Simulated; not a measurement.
**Collinear magnetic orders of BaMn2P2**

Aim: find out whether BaMn2P2 carries moments, and which collinear order costs least.

Main program and level: unnamed code; PBEsol; plane-wave spin-polarised DFT, collinear, PAW, self-consistent single point; PAW set soft_1.

Experimental background.

“Nature of the Magnetic Order in BaMn2As2” (2009, arxiv:0907.4094) quotes from earlier work for BaMn2P2, tetragonal ThCr2Si2-type (quoted from earlier work): moment (ordered moment per Mn) 4.2 ± 0.1 μB [literature value cited for comparison; measurement temperature and sample form not stated …].

In doubt: couplings from runs with rigid moments are approximate, which bears on exchange couplings and what follows from them.

### 1. Starting point

It takes space group I4/mmm (No. 139, tetragonal). The conventional cell has a = 4.037 Å, b = 4.037 Å, c = 13.061 Å, α = 90.00°, β = 90.00°, γ = 90.00°. Nearest to Ba lie 8 P at 3.41 Å. Mn has 4 P at 2.46 Å nearest. P has 4 Mn at 2.46 Å and 4 Ba at 3.41 Å nearest. Farther neighbours are not listed.

### 2. Start 1: ferro ++

The first start has every moment pointing the same way.

input.yaml reads:

```yaml
crystal:
  lattice:
    - [-2.0185, 2.0185, 6.5305]
    - [2.0185, -2.0185, 6.5305]
    - [2.0185, 2.0185, -6.5305]
  atoms:
    - { symbol: Ba, position: [0.0, 0.0, 0.0] }
    - { symbol: Mn, position: [0.75, 0.25, 0.5], spin: 3.5 }
    - { symbol: Mn, position: [0.25, 0.75, 0.5], spin: 3.5 }
    - { symbol: P, position: [0.357, 0.357, 0.0] }
    - { symbol: P, position: [0.643, 0.643, 0.0] }
magnetization:
  spin_polarized: true
kpoints:
  mp_grid: { grid: [14, 14, 14] }
hamiltonian:
  xc: pbesol
  pseudopotentials: { kind: paw, paw: { folder: soft_1 }, xc_functional: pbe }
scf:
  occupations: { method: fermi_dirac, width: 0.1 }
  lower_state_search: "off"
checkpoint:
  write: ground.run
  compress: false
  write_wavefunctions: false
  write_every: 100000
```

Started as:

```console
dft run input.yaml --threads 4 --pin off --max-ram 8192MiB --backend cpu --events-out ev --progress --plain --runs-dir out
```

Numbers of over 12 decimals in the logs are rounded to 6 here.

Log:

```text
basis.fft_grid_basis auto: the FFT boxes are laid along the combinations [[1, 0, 1], [0, 1, 1], [0, 0, 1]] of the cell's own vectors, 4.037, 4.037 and 7.127 Å long. The dense box has 27×27×48 points. Along the cell's own vectors, as sized, it would have 48×48×48, 3.16 times as many. Of the 16 symmetry operations that the crystal satisfies within crystal.symmetry.tolerance (time reversal apart; of a slab, those that k [...]
Engine: dft, x86_64-unknown-linux-gnu
Pseudopotentials: kind: paw
Pseudopotential: Ba, paw, valence charge 10, recommended cutoff 420 eV (normal), soft_1/Ba.paw
Pseudopotential: Mn, paw, valence charge 15, recommended cutoff 420 eV (normal), soft_1/Mn.paw
Pseudopotential: P, paw, valence charge 5, recommended cutoff 420 eV (normal), soft_1/P.paw
Functional definition: PBEsol
  exchange = pbesol_x
  correlation = pbesol_c
Crystal: 5 atoms, lattice volume = 106.430 Å³
Basis set: ecut = 420 eV, 2073 PW (Γ), FFT grids on a1+a3, a2+a3, a3
Bands: 35, of which v1, the nominal top of the filled ones, is band 25 counted from 1 (24 counted from 0)
Symmetry: 16 space group operations
Space group: I4/mmm (ITA 139), of the structure as read, at distance tolerance 4.7e-5 Å
Magnetic group: BNS 139.531 (UNI 1191), of the structure as read, at distance tolerance 4.7e-5 Å
k-points: 244 of 2744
Non-local potential: Ba, projectors of the file, l = 0: 3, l = 1: 2, l = 2: 2, l = 3: 2
Non-local potential: Mn, projectors of the file, l = 0: 3, l = 1: 2, l = 2: 3, l = 3: 1
Non-local potential: P, projectors of the file, l = 0: 2, l = 1: 2, l = 2: 1
PAW form: soft (Blöchl's): semilocal exchange-correlation on the pseudo side does not see the compensation charge
PAW frozen core: Ba, regenerated for the run's functional, and the local potential with it (the file was generated under x = pbe(κ = 0.804, μ = 0.219515), c = pbe(β = 0.066725))
PAW frozen core: Mn, regenerated for the run's functional, and the local potential with it (the file was generated under x = pbe(κ = 0.804, μ = 0.219515), c = pbe(β = 0.066725))
PAW frozen core: P, regenerated for the run's functional, and the local potential with it (the file was generated under x = pbe(κ = 0.804, μ = 0.219515), c = pbe(β = 0.066725))
PAW one-centre angular grid: Ba, 194 points (default); XC on 64 Gauss nodes
PAW one-centre angular grid: Mn, 590 points (default); XC on 64 Gauss nodes
PAW one-centre angular grid: P, 110 points (default); XC on 64 Gauss nodes
Initial density: superposition of atomic densities (chi_scale 0.1, normalization cell, long waves kept (reshape's long-wave potential 0.04 eV rms))
Starting moments: Σ|m| = 7 μB on 2 of 5 sites
Initial wavefunctions: pseudopotential atomic-orbital guess
Functional: x = pbesol(κ = 0.804, μ = 0.123457), c = pbesol(β = 0.046)
iter 1 solved again at ethr=3.07e-3 eV; its pass at ethr=3.10e-3 eV (dr2=1.53e0 eV) is discarded
SCF iter   1: F=—  HF=-15083.470912 eV  |F-HF|=—  |Δ(HF+E_count)|=         —  Δρ=1.92e-2 (↑1.92e-2 ↓1.37e-2)  dr2=1.71e0  dr2_m=1.06e-1  M=6.272 μB ∫|m|=6.725 μB  β_m=0.30  ethr=3.07e-3  ⟨swp⟩=1.0  Hψ=114386  notcnv=0
Mixer restart at iter 1: flushing history
preconditioner: auto → Kerker (q_TF=auto, 2.406 Å⁻¹)  [metal: Δε(μ)=0.003 eV  Ē_g=7.999 eV  σ=0.100 eV  W_gap=0.01  n_scr=32 (ndim 8)  ℏωp=20.4 eV  f_vac=0.000  D(μ)=5.58/eV (n_scr^D=50)]
spin=Collinear: Kerker preconditioning applied to the charge; magnetization (m = ρ↑ − ρ↓) channel mixes plain (no charge-response kernel on spin).
spin-set hold released at iteration 1 (the charge has settled, or the pull on large starting moments outlasts its swing): the magnetisation degrees of freedom join the quasi-Newton model from the next iteration; the mixer history was flushed
SCF iter   2: F=—  HF=-15083.359492 eV  |F-HF|=—  |Δ(HF+E_count)|=   1.11e-1  Δρ=1.51e-2 (↑1.05e-2 ↓1.51e-2)  dr2=6.34e-1  dr2_m=5.63e-2  M=6.174 μB ∫|m|=6.669 μB  β_m=0.45  ethr=3.07e-3  ⟨swp⟩=2.2  Hψ=21240  notcnv=0
SCF iter   3: F=—  HF=-15083.317013 eV  |F-HF|=—  |Δ(HF+E_count)|=   4.25e-2  Δρ=1.12e-2 (↑1.12e-2 ↓8.09e-3)  dr2=3.42e-1  dr2_m=5.78e-2  M=6.040 μB ∫|m|=6.572 μB  β_m=0.40  ethr=1.27e-3  ⟨swp⟩=3.2  Hψ=28290  notcnv=0  defer=164
SCF iter   4: F=—  HF=-15083.284331 eV  |F-HF|=—  |Δ(HF+E_count)|=   3.27e-2  Δρ=6.35e-3 (↑4.94e-3 ↓6.35e-3)  dr2=3.88e-2  dr2_m=2.64e-2  M=5.816 μB ∫|m|=6.413 μB  β_m=0.74  ethr=6.85e-4  ⟨swp⟩=3.3  Hψ=25678  notcnv=0  defer=210
SCF iter   5: F=—  HF=-15083.300807 eV  |F-HF|=—  |Δ(HF+E_count)|=   1.65e-2  Δρ=7.85e-3 (↑7.85e-3 ↓1.44e-3)  dr2=4.59e-2  dr2_m=1.89e-2  M=5.411 μB ∫|m|=6.049 μB  β_m=0.68  ethr=7.77e-5  ⟨swp⟩=2.2  Hψ=30265  notcnv=0  defer=202
SCF iter   6: F=—  HF=-15083.308368 eV  |F-HF|=—  |Δ(HF+E_count)|=   7.56e-3  Δρ=3.50e-3 (↑8.59e-4 ↓3.50e-3)  dr2=2.27e-2  dr2_m=2.98e-3  M=5.051 μB ∫|m|=5.707 μB  β_m=0.95  ethr=7.77e-5  ⟨swp⟩=2.2  Hψ=30357  notcnv=0  defer=196
SCF iter   7: F=—  HF=-15083.312195 eV  |F-HF|=—  |Δ(HF+E_count)|=   3.83e-3  Δρ=1.75e-3 (↑7.11e-4 ↓1.75e-3)  dr2=9.08e-3  dr2_m=5.43e-4  M=4.810 μB ∫|m|=5.470 μB  β_m=0.95  ethr=4.54e-5  ⟨swp⟩=2.3  Hψ=22985  notcnv=0  defer=179
SCF iter   8: F=—  HF=-15083.312400 eV  |F-HF|=—  |Δ(HF+E_count)|=   2.04e-4  Δρ=7.07e-4 (↑7.07e-4 ↓2.76e-4)  dr2=9.53e-4  dr2_m=1.14e-4  M=4.654 μB ∫|m|=5.308 μB  β_m=0.98  ethr=1.82e-5  ⟨swp⟩=2.1  Hψ=22053  notcnv=0  defer=179
SCF iter   9: F=—  HF=-15083.312368 eV  |F-HF|=—  |Δ(HF+E_count)|=   3.14e-5  Δρ=2.20e-4 (↑2.20e-4 ↓1.86e-4)  dr2=9.84e-5  dr2_m=3.04e-5  M=4.626 μB ∫|m|=5.280 μB  β_m=0.99  ethr=1.91e-6  ⟨swp⟩=2.3  Hψ=23859  notcnv=0  defer=179
SCF iter  10: F=—  HF=-15083.312371 eV  |F-HF|=—  |Δ(HF+E_count)|=   2.66e-6  Δρ=1.72e-4 (↑1.72e-4 ↓4.48e-5)  dr2=4.30e-5  dr2_m=7.22e-6  M=4.589 μB ∫|m|=5.242 μB  β_m=0.92  ethr=1.97e-7  ⟨swp⟩=2.5  Hψ=29876  notcnv=0  defer=179
SCF iter  11: F=—  HF=-15083.312372 eV  |F-HF|=—  |Δ(HF+E_count)|=   1.53e-6  Δρ=2.32e-5 (↑2.32e-5 ↓1.54e-5)  dr2=2.23e-6  dr2_m=2.15e-7  M=4.599 μB ∫|m|=5.252 μB  β_m=0.96  ethr=8.60e-8  ⟨swp⟩=2.0  Hψ=21745  notcnv=0  defer=180
SCF iter  12: F=—  HF=-15083.312372 eV  |F-HF|=—  |Δ(HF+E_count)|=   9.35e-8  Δρ=6.91e-6 (↑6.17e-6 ↓6.91e-6)  dr2=2.97e-7  dr2_m=4.65e-9  M=4.602 μB ∫|m|=5.255 μB  β_m=0.98  ethr=4.46e-9  ⟨swp⟩=2.2  Hψ=23642  notcnv=0  defer=180
iter 13 met the thresholds in force, and the SCF goes on: an eigenvalue changes by 0.61 meV, over its tolerance of 0.50 meV (output.eigenvalues, Limitations)
SCF iter  13: F=-15083.312372 eV  HF=-15083.312372 eV  |F-HF|=2.02e-8  |Δ(HF+E_count)|=   1.14e-8  Δρ=3.71e-6 (↑3.71e-6 ↓1.30e-6)  dr2=1.91e-8  dr2_m=2.18e-9  M=4.601 μB ∫|m|=5.254 μB  β_m=0.90  ethr=2.00e-10  ⟨swp⟩=2.8  Hψ=33609  notcnv=0
SCF iter  14: F=-15083.312372 eV  HF=-15083.312372 eV  |F-HF|=3.74e-9  |Δ(HF+E_count)|=   2.05e-9  Δρ=1.16e-6 (↑6.87e-7 ↓1.16e-6)  dr2=4.25e-9  dr2_m=8.37e-11  M=4.601 μB ∫|m|=5.254 μB  ethr=3.82e-11  ⟨swp⟩=1.0  Hψ=47936  notcnv=0
SCF 1 converged in 14 iterations: F = -15083.312372 eV  dr2 = 4.25e-9
  greatest PAW one-centre occupation: 1.000 electrons in one spin orbital (limit 2), on the Mn atom at site 2 (counted from 0), in its partial waves of l = 0
SCF converged after 14 iterations
an eigenvalue changed by more than its tolerance at an iteration that met the thresholds in force, so the SCF went on 1 time: the last check found none over its tolerance
Magnetization: 4.6010 μB (27.3005 up, 22.6995 down)
Absolute magnetization: 5.2555 μB (∫|ρ↑−ρ↓|, with the PAW one-centre terms)
Spin contamination: 0.2233 ħ² per cell (⟨S²⟩ above its minimum at these occupations)
Per-site moments (μB) at R_I (Å): [(-0.00699492, 1.407168), (2.280975, 1.012721), (2.280975, 1.012721), (-0.100933, 1.012721), (-0.100933, 1.012721)]
Free energy (F): -15083.312372 eV
Harris-Foulkes:  -15083.312372 eV  (|F-HF|=3.74e-9)
Internal energy: -15083.147241 eV  (E = F + TS)
E sigma→0 (E₀):  -15083.229807 eV
Entropy (-TS):   -0.165131 eV (-33.026 meV/atom)
Fermi energy:    10.101642 eV
--- Per-component energies (eV) ---
  E_band       = -612.600013
  E_kinetic    = 925.537024
  E_local      = -6933.444594  (includes V_loc(G=0)·N_el)
  E_nonlocal   = 1078.773839
  E_hartree    = 2799.262937
  E_xc         = -554.456848
  E_vxc        = -524.532590  (∫ρ·V_xc dr)
  E_paw        = -8792.603484  (= ΣΔE_a)
  E_vpaw       = -757.453246  (= ΣTr[D̂ρ^β])
  E_aug_tail   = 0.000189  (compensation charges beyond the density's cutoff)
  E_ewald      = -3606.799236
  E_core_change = 0.582931  (= ΣΔE_core)
  E_smearing   = -0.165131  (= −TS)
  E_closure    = 0.000000  (closes the sum)
  Σ components = -15083.312372   (vs F -15083.312372, Δ=0.00e0)
```

Wall time 25 s (4 threads of Intel Xeon Platinum 8488C (Sapphire Rapids), shared host); peak memory 1.3 GiB.

Site moment by atom:

| atom | site moment (μB) |
| --- | --- |
| Ba1 | -0.01 |
| Mn2 | 2.28 |
| Mn3 | 2.28 |
| P4 | -0.10 |
| P5 | -0.10 |

The run ends ferromagnetic, with moments up to 2.28 μB.

### 3. Order 2, typed as antiferro +−

Opposed moments come next; the k mesh has the same density, so that energies compare.

input.yaml: that of step 2 with these lines changed.

```diff
@@ -8,3 +8,3 @@
     - { symbol: Mn, position: [0.75, 0.25, 0.5], spin: 3.5 }
-    - { symbol: Mn, position: [0.25, 0.75, 0.5], spin: 3.5 }
+    - { symbol: Mn, position: [0.25, 0.75, 0.5], spin: -3.5 }
     - { symbol: P, position: [0.357, 0.357, 0.0] }
```

Log:

```text
[...]
Crystal: 5 atoms, lattice volume = 106.430 Å³
Basis set: ecut = 420 eV, 2073 PW (Γ), FFT grids on a1+a3, a2+a3, a3
Bands: 35, of which v1, the nominal top of the filled ones, is band 25 counted from 1 (24 counted from 0)
Symmetry: 8 space group operations
[...]
k-points: 244 of 2744 (time reversal used)
[...]
Starting moments: Σ|m| = 7 μB on 2 of 5 sites
Starting magnetic order: antiferromagnet; an inversion exchanges its spin sublattices: spin-degenerate at every k-point
[...]
SCF iter  13: F=-15083.925247 eV  HF=-15083.925247 eV  |F-HF|=8.99e-9  |Δ(HF+E_count)|=   6.74e-9  Δρ=1.60e-6 (↑1.35e-6 ↓1.60e-6)  dr2=1.05e-8  dr2_m=3.76e-11  M=-0.000 μB ∫|m|=7.367 μB  ethr=1.88e-10  ⟨swp⟩=1.0  Hψ=37576  notcnv=0
SCF 1 converged in 13 iterations: F = -15083.925247 eV  dr2 = 1.05e-8
[...]
SCF converged after 13 iterations
[...]
Magnetization: -0.0000 μB (25.0000 up, 25.0000 down)
Absolute magnetization: 7.3677 μB (∫|ρ↑−ρ↓|, with the PAW one-centre terms)
[...]
Per-site moments (μB) at R_I (Å): [(6.901533231256696e-8, 1.407168), (3.227562, 1.012721), (-3.227566, 1.012721), (2.064611584641968e-6, 1.012721), (2.0646115844461032e-6, 1.012721)]
Free energy (F): -15083.925247 eV
[...]
Internal energy: -15083.887181 eV  (E = F + TS)
E sigma→0 (E₀):  -15083.906214 eV
Entropy (-TS):   -0.038067 eV (-7.613 meV/atom)
Fermi energy:    10.236697 eV
[...]
```

It took 34 s on 4 threads; peak memory 1.5 GiB.

Site moment by atom:

| atom | site moment (μB) |
| --- | --- |
| Ba1 | 0.00 |
| Mn2 | 3.23 |
| Mn3 | -3.23 |
| P4 | 0.00 |
| P5 | 0.00 |

The run ends antiferromagnetic, with moments up to 3.23 μB, 123 meV an atom below the first run in free energy.

### 4. Order 3, typed as antiferro q=(0,1/2,0) +−+−

Wavevectors q are in fractions of the reciprocal vectors of the first cell as typed.

The cell is doubled to 10 atoms to hold this order.

input.yaml, the sections that differ from step 3:

```yaml
crystal:
  lattice:
    - [-2.0185, 2.0185, 6.5305]
    - [4.037, -4.037, 13.061]
    - [2.0185, 2.0185, -6.5305]
  atoms:
    - { symbol: Ba, position: [0.0, 0.0, 0.0] }
    - { symbol: Ba, position: [0.0, 0.5, 0.0] }
    - { symbol: Mn, position: [0.75, 0.125, 0.5], spin: 3.5 }
    - { symbol: Mn, position: [0.75, 0.625, 0.5], spin: -3.5 }
    - { symbol: Mn, position: [0.25, 0.375, 0.5], spin: 3.5 }
    - { symbol: Mn, position: [0.25, 0.875, 0.5], spin: -3.5 }
    - { symbol: P, position: [0.357, 0.1785, 0.0] }
    - { symbol: P, position: [0.357, 0.6785, 0.0] }
    - { symbol: P, position: [0.643, 0.3215, 0.0] }
    - { symbol: P, position: [0.643, 0.8215, 0.0] }
kpoints:
  mp_grid: { grid: [14, 7, 14] }
# magnetization, hamiltonian, scf, checkpoint: as in step 3
```

Log:

```text
[...]
Crystal: 10 atoms, lattice volume = 212.860 Å³
Basis set: ecut = 420 eV, 4147 PW (Γ), FFT grids on a1+a3, a2+2a3, a3
Bands: 69, of which v1, the nominal top of the filled ones, is band 50 counted from 1 (49 counted from 0)
Symmetry: 4 space group operations
[...]
k-points: 372 of 1372
[...]
Starting moments: Σ|m| = 14 μB on 4 of 10 sites
[...]
Free energy (F): -30167.212370 eV
[...]
Internal energy: -30166.965652 eV  (E = F + TS)
E sigma→0 (E₀):  -30167.089011 eV
Entropy (-TS):   -0.246718 eV (-24.672 meV/atom)
Fermi energy:    10.099055 eV
[...]
[key lines of the parts left out:]
SCF converged after 12 iterations
Magnetization: 0.0000 μB (50.0000 up, 50.0000 down)
```

The job ended after 62 s (4 threads; peak memory 5.1 GiB).

Site moment by atom:

| atom | site moment (μB) |
| --- | --- |
| Ba1 | 0.00 |
| Ba2 | 0.00 |
| Mn3 | 3.02 |
| Mn4 | -3.02 |
| Mn5 | 3.02 |
| Mn6 | -3.02 |
| P7 | -0.03 |
| P8 | 0.03 |
| P9 | -0.03 |
| P10 | 0.03 |

The run ends antiferromagnetic, with moments up to 3.02 μB, 58.8 meV an atom below the first run in free energy.

### 5. Start 4: antiferro q=(0,0,1/2) +−+−

A self-consistent run from these starting moments shows which magnetic state they lead to.

This order needs a doubled cell of 10 atoms.

This run holds the same structure in another cell (b 14.254 → 7.127 Å, c 7.127 → 14.254 Å).

input.yaml, the sections that differ from step 4:

```yaml
crystal:
  lattice:
    - [-2.0185, 2.0185, 6.5305]
    - [2.0185, -2.0185, 6.5305]
    - [4.037, 4.037, -13.061]
  atoms:
    - { symbol: Ba, position: [0.0, 0.0, 0.0] }
    - { symbol: Ba, position: [0.0, 0.0, 0.5] }
    - { symbol: Mn, position: [0.75, 0.25, 0.25], spin: 3.5 }
    - { symbol: Mn, position: [0.75, 0.25, 0.75], spin: -3.5 }
    - { symbol: Mn, position: [0.25, 0.75, 0.25], spin: 3.5 }
    - { symbol: Mn, position: [0.25, 0.75, 0.75], spin: -3.5 }
    - { symbol: P, position: [0.357, 0.357, 0.0] }
    - { symbol: P, position: [0.357, 0.357, 0.5] }
    - { symbol: P, position: [0.643, 0.643, 0.0] }
    - { symbol: P, position: [0.643, 0.643, 0.5] }
kpoints:
  mp_grid: { grid: [14, 14, 7] }
# magnetization, hamiltonian, scf, checkpoint: as in step 4
```

Log:

```text
[...]
Crystal: 10 atoms, lattice volume = 212.860 Å³
Basis set: ecut = 420 eV, 4171 PW (Γ), FFT grids on a1+a2+a3, a2, −a1+a2
Bands: 69, of which v1, the nominal top of the filled ones, is band 50 counted from 1 (49 counted from 0)
Symmetry: 8 space group operations
[...]
k-points: 228 of 1372
[...]
Starting moments: Σ|m| = 14 μB on 4 of 10 sites
[...]
Free energy (F): -30167.259878 eV
[...]
Internal energy: -30167.121211 eV  (E = F + TS)
E sigma→0 (E₀):  -30167.190544 eV
Entropy (-TS):   -0.138667 eV (-13.867 meV/atom)
Fermi energy:    10.071178 eV
[...]
[key lines of the parts left out:]
SCF converged after 11 iterations
Magnetization: 0.0000 μB (50.0000 up, 50.0000 down)
```

Elapsed: 37 s, on 4 threads; peak memory 3.4 GiB.

The run ends antiferromagnetic, with moments up to 3.20 μB, 63.5 meV an atom below the first run in free energy.

### 6. The states side by side

Lowest of the starts tried; no proof of the ground state. Ranking, by row:

| typed order | final state | order kept | energy over the lowest (meV an atom) | energy (meV a magnetic atom) | largest moment (μB) | net moment (μB a cell) | atoms |
| --- | --- | --- | --- | --- | --- | --- | --- |
| antiferro +- | antiferromagnetic | yes | 0 | 0 | 3.228 | 0 | 5 |
| antiferro q=(0,0,1/2) +-+- | antiferromagnetic | yes | 59.06 | 147.7 | 3.196 | 0 | 10 |
| antiferro q=(0,1/2,0) +-+- | antiferromagnetic | yes | 63.81 | 159.5 | 3.016 | 0 | 10 |
| ferro ++ | ferromagnetic | yes | 122.6 | 306.4 | 2.281 | 4.601 | 5 |

### 7. Against a Heisenberg model

Couplings from a run on the lowest state (rigid moments), for some of the shells:

| pair | distance (Å) | mean J (meV) | range within the shell (meV) |
| --- | --- | --- | --- |
| Mn–Mn | 2.85 | -48.1 | 0 |
| Mn–Mn | 4.04 | -19.4 | 0 |
| Mn–Mn | 5.71 | 4.40 | 0 |
| Mn–Mn | 6.38 | 1.98 | 0 |
| Mn–Mn | 6.53 | -3.24 | 0 |
| Mn–Mn | 7.13 | 0.441 | 0 |
| Mn–Mn | 7.68 | -0.0754 | 1.3 |
| Mn–Mn | 8.07 | 1.64 | 0 |

With E = −Σ J e·e over ordered pairs, summed pair by pair out to 11.42 Å, the orders cost (meV a magnetic atom):

| typed order | self-consistent | from the couplings |
| --- | --- | --- |
| antiferro +- | 0.0 | 0.0 |
| antiferro q=(0,0,1/2) +-+- | 147.7 | 30.9 |
| antiferro q=(0,1/2,0) +-+- | 159.5 | 144.3 |
| ferro ++ | 306.4 | 347.2 |

### 8. Results

* lowest state found: antiferromagnetic (typed antiferro +−)
* largest site moment in that state: 3.23 μB
* net moment a cell in that state: 0 μB
* next state: antiferromagnetic, 148 meV a magnetic atom higher

Of the runs that finished, the antiferromagnetic state from the start «antiferro +−» lies lowest, with moments up to 3.23 μB, 148 meV a magnetic atom below the next, another antiferromagnetic state. The couplings rank the orders as the self-consistent runs do; the largest miss is 117 meV, on an order at 148 meV.

**Limits.** Only free energies at a smearing of 0.1 eV are compared; with states at the Fermi level the differences shift at zero width. Only the starts of this study were tried; further patterns, canted and longer-period orders are not in the ranking. Computed site moments are spin alone, inside a sphere; measured ones hold the orbital part as well. The cell is a database entry; whether it is the phase that this substance takes at low temperature was not checked, so the results belong to this structure alone. The program's own search for lower states was off in the run that this rests on.

Computed beside measured:

| quantity | measured | PBEsol |
| --- | --- | --- |
| moment (Mn) (μB) | 4.2 | 3.23 (-23.2 %) |

Measured values from arxiv:0907.4094 (2009).

Verdict: The moment is off by -23.2 %. No cell relaxation is part of this session.

[Logs and program files are shortened in this print: banners, set-up blocks, solver, clock and traceback lines can be left out without a mark of their own.]

[Logs are printed without paths, hosts, clocks, repeated set-up lines and the standing remarks that a program may print on its own settings, such as how far it seeks lower states.]

[Hosts, paths, dates, database ids (printed as entryN), source tags and the programs' standing remarks are cut or masked in the printed files.]

[Where a cell is said to come from a database of computed structures, the database is the Materials Project.]
